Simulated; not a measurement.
**V_H-Cd_Ba in BaH2 (Pnma), charge +2**

Aim: the structure, spin and electronic states of V_H-Cd_Ba in BaH2 (Pnma) with charge +2. The model is a cell of 72 host atoms with 1 site emptied and Cd put on another atom's site.

Calculated with an electronic-structure code; plane-wave PAW DFT, LDA; relaxation and single points of a defect supercell at fixed charge in a uniform background.

### Step 1. Starting point

The cell holds 71 atoms: 23 Ba, 47 H and 1 Cd. Its edges and angles: a = 13.063 Å, b = 12.220 Å, c = 7.639 Å, α = 90.0°, β = 90.0°, γ = 90.0°. It derives from BaH2 (space group Pnma). Nearest the centre at fractional (0.399, 0.583, 0.729): Cd16 at 1.27 Å, H54 at 2.61 Å, H66 at 2.61 Å, H17 at 2.71 Å, H28 at 2.71 Å, Ba49 at 3.03 Å, H21 at 3.29 Å, Ba13 at 3.31 Å. The cell carries charge +2.

Structure file:

```xyz
71
Lattice="13.0631 0.0000 0.0000 0.0000 12.2200 0.0000 0.0000 0.0000 7.6391" Properties=species:S:1:pos:R:3 pbc="T T T"
Ba    4.9622    1.0183    2.9680
Ba    1.5694    3.0550    4.6712
Ba    1.6964    1.0183    0.8516
Ba    4.8352    3.0550    6.7875
H     3.4451    1.0183    5.2693
H     3.0864    3.0550    2.3699
H     0.1793    1.0183    6.1895
H     6.3522    3.0550    1.4497
H     2.2863    3.0550    7.0909
H     4.2453    1.0183    0.5483
H     5.5521    3.0550    4.3678
H     0.9795    1.0183    3.2713
Ba    4.9622    5.0916    2.9680
Ba    1.5694    7.1283    4.6712
Ba    1.6964    5.0916    0.8516
Cd    4.8352    7.1283    6.7875
H     3.4451    5.0916    5.2693
H     3.0864    7.1283    2.3699
H     0.1793    5.0916    6.1895
H     6.3522    7.1283    1.4497
H     2.2863    7.1283    7.0909
H     4.2453    5.0916    0.5483
H     0.9795    5.0916    3.2713
Ba    4.9622    9.1650    2.9680
Ba    1.5694   11.2016    4.6712
Ba    1.6964    9.1650    0.8516
Ba    4.8352   11.2016    6.7875
H     3.4451    9.1650    5.2693
H     3.0864   11.2016    2.3699
H     0.1793    9.1650    6.1895
H     6.3522   11.2016    1.4497
H     2.2863   11.2016    7.0909
H     4.2453    9.1650    0.5483
H     5.5521   11.2016    4.3678
H     0.9795    9.1650    3.2713
Ba   11.4937    1.0183    2.9680
Ba    8.1009    3.0550    4.6712
Ba    8.2280    1.0183    0.8516
Ba   11.3667    3.0550    6.7875
H     9.9767    1.0183    5.2693
H     9.6180    3.0550    2.3699
H     6.7109    1.0183    6.1895
H    12.8838    3.0550    1.4497
H     8.8179    3.0550    7.0909
H    10.7768    1.0183    0.5483
H    12.0836    3.0550    4.3678
H     7.5111    1.0183    3.2713
Ba   11.4937    5.0916    2.9680
Ba    8.1009    7.1283    4.6712
Ba    8.2280    5.0916    0.8516
Ba   11.3667    7.1283    6.7875
H     9.9767    5.0916    5.2693
H     9.6180    7.1283    2.3699
H     6.7109    5.0916    6.1895
H    12.8838    7.1283    1.4497
H     8.8179    7.1283    7.0909
H    10.7768    5.0916    0.5483
H    12.0836    7.1283    4.3678
H     7.5111    5.0916    3.2713
Ba   11.4937    9.1650    2.9680
Ba    8.1009   11.2016    4.6712
Ba    8.2280    9.1650    0.8516
Ba   11.3667   11.2016    6.7875
H     9.9767    9.1650    5.2693
H     9.6180   11.2016    2.3699
H     6.7109    9.1650    6.1895
H    12.8838   11.2016    1.4497
H     8.8179   11.2016    7.0909
H    10.7768    9.1650    0.5483
H    12.0836   11.2016    4.3678
H     7.5111    9.1650    3.2713
```

Screening for the image-charge correction: ε∞ = (4.77, 4.66, 4.90), ε0 = (10.00, 9.78, 11.08), computed on the host (DFPT, LDA).

The cell's shortest repeat is 7.6 Å.

The run is spin-polarised, with the moment locked to 1 μB.

### Step 2. Relaxing the atoms, LDA

The atoms start from small random displacements, which break the site symmetry. Forces are taken at one point at (¼, ¼, ¼). The cell holds 2 electrons fewer than the neutral one, with a uniform background that keeps it neutral on the whole. The electron count is odd, so at least one spin is unpaired; this run locks the moment at 1 μB.

File qp2_M1.relax/input.yaml:

```yaml
crystal:
  lattice:
    - [6.53156122, 0.0, 0.0]
    - [0.0, 4.07331754, 0.0]
    - [0.0, 0.0, 7.63914469]
  atoms:
    - { symbol: Ba, position: [0.75972341, 0.25, 0.3885189] }
    - { symbol: Ba, position: [0.24027659, 0.75, 0.6114811] }
    - { symbol: Ba, position: [0.25972341, 0.25, 0.1114811] }
    - { symbol: Ba, position: [0.74027659, 0.75, 0.8885189] }
    - { symbol: H, position: [0.52745649, 0.25, 0.68977124] }
    - { symbol: H, position: [0.47254351, 0.75, 0.31022876] }
    - { symbol: H, position: [0.02745649, 0.25, 0.81022876] }
    - { symbol: H, position: [0.97254351, 0.75, 0.18977124] }
    - { symbol: H, position: [0.35003721, 0.75, 0.92822954] }
    - { symbol: H, position: [0.64996279, 0.25, 0.07177046] }
    - { symbol: H, position: [0.85003721, 0.75, 0.57177046] }
    - { symbol: H, position: [0.14996279, 0.25, 0.42822954] }
  supercell: [2, 3, 1]
  defects: [{ vacancy: 22 }, { substitution: { at: 15, symbol: Cd } }]
total_charge: 2
basis:
  ecutwfc: 420
  xc_grid: 2
hamiltonian:
  xc: lda
kpoints:
  mp_grid: { grid: [1, 1, 1], shift: [0.25, 0.25, 0.25] }
magnetization:
  spin_polarized: true
  initial_magnetization: 1
  spin_locking: { lock_magnetization: hard }
scf:
  occupations: { method: fixed }
  max_iter: 60
output:
  forces: true
  charged_corrections:
    epsilon: [4.77, 4.66, 4.9]
    static_epsilon: [10.0, 9.78, 11.08]
    defect_position: [0.398599, 0.583333, 0.729342]
relax:
  f_tol: 0.02
  max_steps: 80
  random_displacement: { seed: 5482 }
checkpoint:
  write: "../qp2_M1.relax.run"
  compress: false
  write_wavefunctions: true
  write_every: 100000
```

On the command line:

```sh
$ dft run input.yaml --threads 4 --pin off --max-ram 6594MiB --backend cpu --events-out ev --progress --plain --runs-dir out
```

Numbers of over 12 decimals in the logs are rounded to 6 here.

The program printed:

```text
[... repeated set-up lines and file paths are left out, and long positions are rounded to six places ...]
Engine: dft, x86_64-unknown-linux-gnu
Pseudopotentials: kind: paw
Pseudopotential: Ba, paw, valence charge 10, recommended cutoff 420 eV (normal), Ba.paw
Pseudopotential: H, paw, valence charge 1, recommended cutoff 420 eV (normal), H.paw
Pseudopotential: Cd, paw, valence charge 20, recommended cutoff 420 eV (normal), Cd.paw
Functional definition: SPW92
  exchange = slater_x
  correlation = pw_c
Crystal: 71 atoms, lattice volume = 1219.442 Å³
Basis set: ecut = 420 eV, 23851 PW (Γ), exchange–correlation on 180×180×108 points (8 copies of the dense FFT grid, shifted against one another)
Bands: 219, of which v1, the nominal top of the filled ones, is band 148 counted from 1 (147 counted from 0)
Symmetry: 1 space group operations
k-points: 1
Non-local potential: Ba, projectors of the file, l = 0: 3, l = 1: 2, l = 2: 2, l = 3: 2
Non-local potential: H, projectors of the file, l = 0: 2, l = 1: 1
Non-local potential: Cd, projectors of the file, l = 0: 3, l = 1: 2, l = 2: 2, l = 3: 1
PAW form: soft (Blöchl's): semilocal exchange-correlation on the pseudo side does not see the compensation charge
PAW frozen core: Ba, regenerated for the run's functional, and the local potential with it (the file was generated under x = pbe(κ = 0.804, μ = 0.219515), c = pbe(β = 0.066725))
PAW frozen core: Cd, regenerated for the run's functional, and the local potential with it (the file was generated under x = pbe(κ = 0.804, μ = 0.219515), c = pbe(β = 0.066725))
PAW one-centre angular grid: Ba, 194 points (default); XC on 64 Gauss nodes
PAW one-centre angular grid: H, 110 points (default); XC on 64 Gauss nodes
PAW one-centre angular grid: Cd, 590 points (default); XC on 64 Gauss nodes
Initial density: superposition of atomic densities (chi_scale 0.1, normalization cell, long waves kept (reshape's long-wave potential 0.69 eV rms))
Starting moments: Σ|m| = 1 μB on 71 of 71 sites
Initial wavefunctions: pseudopotential atomic-orbital guess
Functional: x = slater, c = lda
SCF iter   1: F=—  HF=-141877.991940 eV  |F-HF|=—  |Δ(HF+E_count)|=         —  Δρ=9.41e-2 (↑9.41e-2 ↓9.40e-2)  dr2=1.23e3  dr2_m=6.02e-3  M=1.000 μB ∫|m|=1.011 μB  β_m=0.30  ethr=3.10e-3  ⟨swp⟩=9.0  Hψ=1900  notcnv=0  defer=138
preconditioner: auto → Resta (q_TF=auto, 2.154 Å⁻¹)  ε∞=2.8  [insulator: Δε(μ)=0.051 eV  Ē_g=12.148 eV  n_scr=196 (ndim 8)  ℏωp=16.5 eV  f_vac=0.000  ε∞_Penn≈2.8]
spin=Collinear: Resta preconditioning applied to the charge; magnetization (m = ρ↑ − ρ↓) channel mixes plain (no charge-response kernel on spin).
SCF iter   2: F=—  HF=-141870.616362 eV  |F-HF|=—  |Δ(HF+E_count)|=    7.38e0  Δρ=4.12e-2 (↑4.04e-2 ↓4.12e-2)  dr2=2.33e2  dr2_m=4.77e-2  M=1.000 μB ∫|m|=1.024 μB  β_m=0.26  ethr=3.10e-3  ⟨swp⟩=8.5  Hψ=2167  notcnv=0  defer=137
SCF iter   3: F=—  HF=-141840.818044 eV  |F-HF|=—  |Δ(HF+E_count)|=    2.98e1  Δρ=2.53e-2 (↑2.53e-2 ↓2.52e-2)  dr2=4.03e1  dr2_m=1.19e-2  M=1.000 μB ∫|m|=1.023 μB  β_m=0.33  ethr=3.10e-3  ⟨swp⟩=5.0  Hψ=837  notcnv=0  defer=139
SCF iter   4: F=—  HF=-141832.908999 eV  |F-HF|=—  |Δ(HF+E_count)|=    7.91e0  Δρ=1.46e-2 (↑1.46e-2 ↓1.44e-2)  dr2=1.48e1  dr2_m=1.08e-2  M=1.000 μB ∫|m|=1.029 μB  β_m=0.66  ethr=3.10e-3  ⟨swp⟩=4.5  Hψ=775  notcnv=0  defer=139
SCF iter   5: F=—  HF=-141828.980938 eV  |F-HF|=—  |Δ(HF+E_count)|=    3.93e0  Δρ=4.82e-3 (↑4.08e-3 ↓4.82e-3)  dr2=1.33e0  dr2_m=1.61e-2  M=1.000 μB ∫|m|=1.052 μB  β_m=0.64  ethr=3.10e-3  ⟨swp⟩=5.0  Hψ=884  notcnv=0  defer=138
SCF iter   6: F=—  HF=-141828.745091 eV  |F-HF|=—  |Δ(HF+E_count)|=   2.36e-1  Δρ=1.99e-3 (↑1.63e-3 ↓1.99e-3)  dr2=3.65e-1  dr2_m=2.56e-3  M=1.000 μB ∫|m|=1.043 μB  β_m=0.64  ethr=4.50e-4  ⟨swp⟩=3.5  Hψ=762  notcnv=0  defer=139
SCF iter   7: F=—  HF=-141828.716379 eV  |F-HF|=—  |Δ(HF+E_count)|=   2.87e-2  Δρ=1.40e-3 (↑1.05e-3 ↓1.40e-3)  dr2=1.39e-1  dr2_m=2.99e-3  M=1.000 μB ∫|m|=1.043 μB  β_m=0.63  ethr=1.24e-4  ⟨swp⟩=3.0  Hψ=380  notcnv=0  defer=139
SCF iter   8: F=—  HF=-141828.706921 eV  |F-HF|=—  |Δ(HF+E_count)|=   9.46e-3  Δρ=9.89e-4 (↑7.86e-4 ↓9.89e-4)  dr2=8.20e-2  dr2_m=9.61e-4  M=1.000 μB ∫|m|=1.044 μB  β_m=0.55  ethr=4.72e-5  ⟨swp⟩=4.0  Hψ=489  notcnv=0  defer=139
SCF iter   9: F=—  HF=-141828.698318 eV  |F-HF|=—  |Δ(HF+E_count)|=   8.60e-3  Δρ=5.54e-4 (↑5.32e-4 ↓5.54e-4)  dr2=2.51e-2  dr2_m=2.32e-4  M=1.000 μB ∫|m|=1.042 μB  β_m=0.57  ethr=2.78e-5  ⟨swp⟩=3.5  Hψ=462  notcnv=0  defer=139
SCF iter  10: F=—  HF=-141828.691725 eV  |F-HF|=—  |Δ(HF+E_count)|=   6.59e-3  Δρ=1.57e-4 (↑1.20e-4 ↓1.57e-4)  dr2=1.66e-3  dr2_m=2.96e-5  M=1.000 μB ∫|m|=1.043 μB  β_m=0.62  ethr=8.52e-6  ⟨swp⟩=3.5  Hψ=755  notcnv=0  defer=139
SCF iter  11: F=—  HF=-141828.692039 eV  |F-HF|=—  |Δ(HF+E_count)|=   3.14e-4  Δρ=4.79e-5 (↑2.62e-5 ↓4.79e-5)  dr2=1.45e-4  dr2_m=4.04e-6  M=1.000 μB ∫|m|=1.043 μB  β_m=0.62  ethr=5.64e-7  ⟨swp⟩=2.0  Hψ=602  notcnv=0  defer=139
SCF iter  12: F=—  HF=-141828.692026 eV  |F-HF|=—  |Δ(HF+E_count)|=   1.24e-5  Δρ=1.37e-5 (↑1.14e-5 ↓1.37e-5)  dr2=1.16e-5  dr2_m=3.37e-7  M=1.000 μB ∫|m|=1.043 μB  β_m=0.65  ethr=4.91e-8  ⟨swp⟩=2.0  Hψ=600  notcnv=0  defer=139
SCF iter  13: F=—  HF=-141828.692026 eV  |F-HF|=—  |Δ(HF+E_count)|=   3.71e-7  Δρ=4.71e-6 (↑4.37e-6 ↓4.71e-6)  dr2=1.67e-6  dr2_m=3.72e-8  M=1.000 μB ∫|m|=1.043 μB  β_m=0.69  ethr=3.39e-9  ⟨swp⟩=5.0  Hψ=1333  notcnv=0
SCF iter  14: F=-141828.692026 eV  HF=-141828.692026 eV  |F-HF|=1.33e-7  |Δ(HF+E_count)|=   3.42e-8  Δρ=1.99e-6 (↑1.29e-6 ↓1.99e-6)  dr2=2.35e-7  dr2_m=7.96e-9  M=1.000 μB ∫|m|=1.043 μB  ethr=5.67e-10  ⟨swp⟩=3.0  Hψ=819  notcnv=0
SCF 1 converged in 14 iterations: F = -141828.692026 eV  dr2 = 2.35e-7
  greatest PAW one-centre occupation: 1.000 electrons in one spin orbital (limit 2), on the Cd atom at site 15 (counted from 0), in its partial waves of l = 0
relax step   1: F+E_penalty+E_count = -141828.69202559 eV  Δ(F+E_penalty+E_count) = +0.000e0 eV  max|allowed force component| = 1.440e0 eV/Å  Δτ_max = 0.0000 Å  (14 SCF iters, dr2 threshold 1.00e-5 eV, accepted)
[... the SCF cycles and remarks between the steps are left out from here to the last step ...]
relax step   2: F+E_penalty+E_count = -141829.88664300 eV  Δ(F+E_penalty+E_count) = -1.195e0 eV  max|allowed force component| = 1.170e0 eV/Å  Δτ_max = 0.1975 Å  (7 SCF iters, dr2 threshold 1.00e-4 eV, accepted)
relax step   3: F+E_penalty+E_count = -141830.51906441 eV  Δ(F+E_penalty+E_count) = -6.324e-1 eV  max|allowed force component| = 1.072e0 eV/Å  Δτ_max = 0.2000 Å  (8 SCF iters, dr2 threshold 8.56e-5 eV, accepted)
[...]
relax step  17: F+E_penalty+E_count = -141831.86693200 eV  Δ(F+E_penalty+E_count) = -1.125e-3 eV  max|allowed force component| = 2.062e-2 eV/Å  Δτ_max = 0.0520 Å  (8 SCF iters, accepted)
relax step  18: F+E_penalty+E_count = -141831.86167110 eV  Δ(F+E_penalty+E_count) = +5.261e-3 eV  max|allowed force component| = 6.193e-2 eV/Å  Δτ_max = 0.1277 Å  (10 SCF iters, rejected (line search))
SCF iter   1: F=—  HF=-141831.874504 eV  |F-HF|=—  |Δ(HF+E_count)|=         —  Δρ=7.69e-4 (↑7.69e-4 ↓5.77e-4)  dr2=2.33e-2  dr2_m=5.13e-4  M=1.000 μB ∫|m|=1.063 μB  β_m=0.30  ethr=9.81e-5  ⟨swp⟩=5.0  Hψ=672  notcnv=0  defer=139
SCF iter   2: F=—  HF=-141831.870363 eV  |F-HF|=—  |Δ(HF+E_count)|=   4.14e-3  Δρ=5.28e-4 (↑5.28e-4 ↓3.73e-4)  dr2=1.07e-2  dr2_m=2.65e-4  M=1.000 μB ∫|m|=1.063 μB  β_m=0.60  ethr=7.91e-6  ⟨swp⟩=2.0  Hψ=561  notcnv=0  defer=139
SCF iter   3: F=—  HF=-141831.867396 eV  |F-HF|=—  |Δ(HF+E_count)|=   2.97e-3  Δρ=1.47e-4 (↑7.72e-5 ↓1.47e-4)  dr2=1.39e-3  dr2_m=4.88e-5  M=1.000 μB ∫|m|=1.063 μB  β_m=0.62  ethr=3.64e-6  ⟨swp⟩=2.0  Hψ=601  notcnv=0  defer=139
SCF iter   4: F=—  HF=-141831.867241 eV  |F-HF|=—  |Δ(HF+E_count)|=   1.55e-4  Δρ=4.88e-5 (↑4.04e-5 ↓4.88e-5)  dr2=1.93e-4  dr2_m=3.24e-6  M=1.000 μB ∫|m|=1.063 μB  β_m=0.62  ethr=4.70e-7  ⟨swp⟩=2.0  Hψ=407  notcnv=0  defer=135
SCF iter   5: F=—  HF=-141831.867222 eV  |F-HF|=—  |Δ(HF+E_count)|=   1.91e-5  Δρ=1.53e-5 (↑1.42e-5 ↓1.53e-5)  dr2=2.56e-5  dr2_m=2.35e-7  M=1.000 μB ∫|m|=1.063 μB  β_m=0.61  ethr=6.54e-8  ⟨swp⟩=2.0  Hψ=597  notcnv=0  defer=134
SCF iter   6: F=—  HF=-141831.867776 eV  |F-HF|=—  |Δ(HF+E_count)|=   5.54e-4  Δρ=6.11e-6 (↑5.32e-6 ↓6.11e-6)  dr2=2.87e-6  dr2_m=3.37e-8  M=1.000 μB ∫|m|=1.063 μB  β_m=0.73  ethr=8.69e-9  ⟨swp⟩=2.0  Hψ=599  notcnv=0  defer=134
SCF iter   7: F=—  HF=-141831.867776 eV  |F-HF|=—  |Δ(HF+E_count)|=   2.68e-8  Δρ=1.69e-6 (↑1.33e-6 ↓1.69e-6)  dr2=1.52e-7  dr2_m=6.12e-9  M=1.000 μB ∫|m|=1.063 μB  β_m=0.76  ethr=9.73e-10  ⟨swp⟩=2.0  Hψ=397  notcnv=0  defer=134
iter 8 did not close the SCF: its close was put off for a magnetic moment that had not settled (scf_convergence_deferred on its scf_iter line)
SCF iter   8: F=-141831.867776 eV  HF=-141831.867776 eV  |F-HF|=2.59e-8  |Δ(HF+E_count)|=   2.59e-8  Δρ=7.40e-7 (↑4.41e-7 ↓7.40e-7)  dr2=3.69e-8  dr2_m=1.14e-9  M=1.000 μB ∫|m|=1.063 μB  β_m=0.76  ethr=3.39e-11  ⟨swp⟩=5.0  Hψ=1046  notcnv=0
SCF iter   9: F=-141831.867776 eV  HF=-141831.867776 eV  |F-HF|=4.66e-10  |Δ(HF+E_count)|=   2.04e-9  Δρ=1.37e-7 (↑1.34e-7 ↓1.37e-7)  dr2=1.32e-9  dr2_m=3.33e-11  M=1.000 μB ∫|m|=1.063 μB  ethr=1.25e-11  ⟨swp⟩=2.0  Hψ=1045  notcnv=0
SCF 19 converged in 9 iterations: F = -141831.867776 eV  dr2 = 1.32e-9
relax step  19: F+E_penalty+E_count = -141831.86777633 eV  Δ(F+E_penalty+E_count) = -8.443e-4 eV  max|allowed force component| = 1.186e-2 eV/Å  Δτ_max = 0.0459 Å  (9 SCF iters, accepted)
NSCF: frozen V_eff on 1 k-points
the band table was solved once a step of the walk had ended and its energy, with any forces and stress, was formed, with the checks that follow a solve (2357 applications of the Hamiltonian). They found nothing against the state; [...]
SCF converged after 9 iterations
Stability checked in part: among states of this total moment the steps that led to this state did not find it unstable. No probe was made; neither looks for a lower state of another moment (fixed_total_moment; see scf.lower_state_search)
Magnetization: 1.0000 μB (148.0000 up, 147.0000 down)
Absolute magnetization: 1.0633 μB (∫|ρ↑−ρ↓|, with the PAW one-centre terms)
Spin contamination: 0.0015 ħ² per cell (⟨S²⟩ above its minimum at these occupations)
Per-site moments (μB) at R_I (Å): [(0.00131624, 1.029716), (0.000623423, 1.050451), (0.000487879, 1.039098), [... 68 left out ...]
Free energy (F): -141831.867776 eV
Harris-Foulkes:  -141831.867776 eV  (|F-HF|=4.66e-10)
Internal energy: -141831.867776 eV  (E = F + TS)
E sigma→0 (E₀):  -141831.867776 eV
Fermi energy:    5.285563 (↑ 5.285563, ↓ 5.260697) eV
--- Per-component energies (eV) ---
  E_band       = -1925.624284
  E_kinetic    = 4982.563379
  E_local      = -12180.825050  (includes V_loc(G=0)·N_el)
  E_nonlocal   = 1477.654653
  E_hartree    = 4559.342490
  E_xc         = -4418.294327
  E_vxc        = -3873.699780  (∫ρ·V_xc dr)
  E_paw        = -120290.035029  (= ΣΔE_a)
  E_vpaw       = -1449.951397  (= ΣTr[D̂ρ^β])
  E_aug_tail   = -0.050701  (compensation charges beyond the density's cutoff)
  E_ewald      = -15969.487618
  E_core_change = 7.264428  (= ΣΔE_core)
  E_smearing   = -0.000000  (= −TS)
  E_closure    = -0.000000  (closes the sum)
  E_deformation_potential = 29.498257  (in the stress; not in F)
  Σ components = -141831.867776   (vs F -141831.867776, Δ=0.00e0)
--- Forces (eV/Å), atoms counted from 1 ---
  atom   1  Ba     0.00409802    -0.00525985    -0.00152914
  atom   2  Ba    -0.00445874     0.00015106     0.00187720
  [... 10 atoms left out ...]
  atom  13  Ba     0.00481586    -0.00407812     0.00489364
  [... 2 atoms left out ...]
  atom  16  Cd     0.00778004     0.00002355    -0.00619384
  atom  17  H      0.00117847     0.00021355    -0.00247181
  [... 3 atoms left out ...]
  atom  21  H      0.00049007     0.00047246     0.00260264
  atom  22  H     -0.00394972     0.00223998     0.00463264
  [... 1 atom left out ...]
  atom  24  Ba     0.00537937     0.01186107     0.01156442
  [... 3 atoms left out ...]
  atom  28  H      0.00027510     0.00001019    -0.00134779
  [... 20 atoms left out ...]
  atom  49  Ba    -0.00089795    -0.00104774    -0.00066450
  [... 4 atoms left out ...]
  atom  54  H      0.00006993    -0.00242693    -0.00417204
  [... 11 atoms left out ...]
  atom  66  H      0.00286668     0.00006428    -0.00707380
  [... 5 atoms left out ...]
  max |Σ_I F_I| component: 1.39e-5 eV/Å
--- Charged-cell corrections in eV (Makov–Payne, q = +2.000 e, ε = [10.000, 9.780, 11.080]) ---
  F (periodic)     = -141831.867776  (uncorrected; the corrections below are reported, never added to it)
  E_corr1          = +0.659820  (monopole, q²α_M/2ε̄L, of the cell on which ε is isotropic)
  F Makov-Payne    = -141831.207956  (F + E_corr1; no measured alignment; for a localised charge, not one spread in a band: unchecked)
  no potential alignment in this run, which stands beside a crystal: run the host's input off dft write-host-input, and read the two finished runs by dft place-levels (neither reads a slab, a wire or a sheet, whose cell leaves a vacuum)
--- Band table (eV) ---
  k-point 0 ↑: bands = ["-96.0796", "-57.2306", "-57.2216", "-57.1729", [... 211 left out ...] "11.6013", "11.6910", "11.7292", "11.8174"]
  k-point 0 ↓: bands = ["-96.0383", "-57.1789", "-57.1726", "-57.1541", [... 211 left out ...] "11.6174", "11.7027", "11.7443", "11.8338"]
--- Relaxed structure (19 steps of the walk, 18 accepted, 0 SCFs on fresh bases) ---
  F+E_penalty+E_count = -141831.86777633 eV   max|allowed force component| = 1.186e-2 eV/Å
  atoms:
    - { symbol: Ba, position: [0.377372, 0.082746, 0.394808] }
    - { symbol: Ba, position: [0.114907, 0.253768, 0.606507] }
    [... 10 atoms left out ...]
    - { symbol: Ba, position: [0.380735, 0.416361, 0.412653] }
    [... 2 atoms left out ...]
    - { symbol: Cd, position: [0.375036, 0.597843, 1.007021] }
    - { symbol: H, position: [0.256658, 0.403134, 0.680409] }
    [... 3 atoms left out ...]
    - { symbol: H, position: [0.236949, 0.586697, 0.937371] }
    - { symbol: H, position: [0.366469, 0.449039, 0.060735] }
    [... 1 atom left out ...]
    - { symbol: Ba, position: [0.362463, 0.756339, 0.413818] }
    [... 3 atoms left out ...]
    - { symbol: H, position: [0.249620, 0.771078, 0.698355] }
    [... 20 atoms left out ...]
    - { symbol: Ba, position: [0.620535, 0.579423, 0.620757] }
    [... 4 atoms left out ...]
    - { symbol: H, position: [0.509247, 0.406498, 0.740914] }
    [... 11 atoms left out ...]
    - { symbol: H, position: [0.465598, 0.654446, 0.843704] }
    [... 5 atoms left out ...]
```

Elapsed: 2.2 min, on 4 threads of AMD EPYC 9R45, shared host; peak memory 2.9 GiB; 8.5 min of CPU time.

The steps of the relaxation:

```tsv
step	energy less that of the first step (eV)	largest force component (eV/Å)
1	0.0000	1.4401
2	-1.1946	1.1700
3	-1.8270	1.0720
4	-2.3127	0.6924
5	-2.6102	0.2112
6	-2.7782	0.0551
7	-2.8308	0.1657
8	-2.9248	0.2184
9	-3.0102	0.2589
10	-3.0937	0.1740
11	-3.1513	0.0557
12	-3.1622	0.0354
13	-3.1654	0.0427
14	-3.1690	0.0268
15	-3.1718	0.0204
16	-3.1738	0.0188
17	-3.1749	0.0206
18	-3.1696	0.0619
19	-3.1757	0.0119
```

Relaxation step 18 was tried and not accepted.

The atoms that moved most (Å, from the sites as typed, ahead of the random displacement, the mean shift of all atoms taken out):

```tsv
atom	dx	dy	dz	length
H66	-0.615	-1.181	0.260	1.357
Cd16	0.077	0.164	0.910	0.928
H21	0.822	0.028	0.075	0.826
H22	0.555	0.383	-0.080	0.679
H54	-0.045	-0.137	-0.525	0.544
H20	-0.257	0.114	0.204	0.348
H68	-0.297	-0.146	-0.079	0.340
H28	-0.171	0.245	0.070	0.307
```

The largest force component ends at 0.0119 eV/Å, within the tolerance of 0.02 eV/Å. The energy fell by 3.18 eV, counted from the randomly displaced start.

The atoms nearest to the centre after the run:

```tsv
atom	distance (Å)
H66	1.511
Cd16	2.151
H54	2.601
H21	2.643
H17	2.903
Ba49	3.016
H28	3.018
H22	3.046
```

[end of part 1 of 2]

[Logs are printed without paths, hosts, clocks, repeated set-up lines and the standing remarks that a program may print on its own settings, such as how far it seeks lower states.]

[Hosts, paths, dates, database ids (printed as entryN), source tags and the programs' standing remarks are cut or masked in the printed files.]

[A defect's name tells the site on which it was built; relaxed atoms can leave that site.]

[For some hosts the program warned that the k-mesh of the response run may be too coarse for force constants and the static dielectric constant; such warnings are not shown here.]
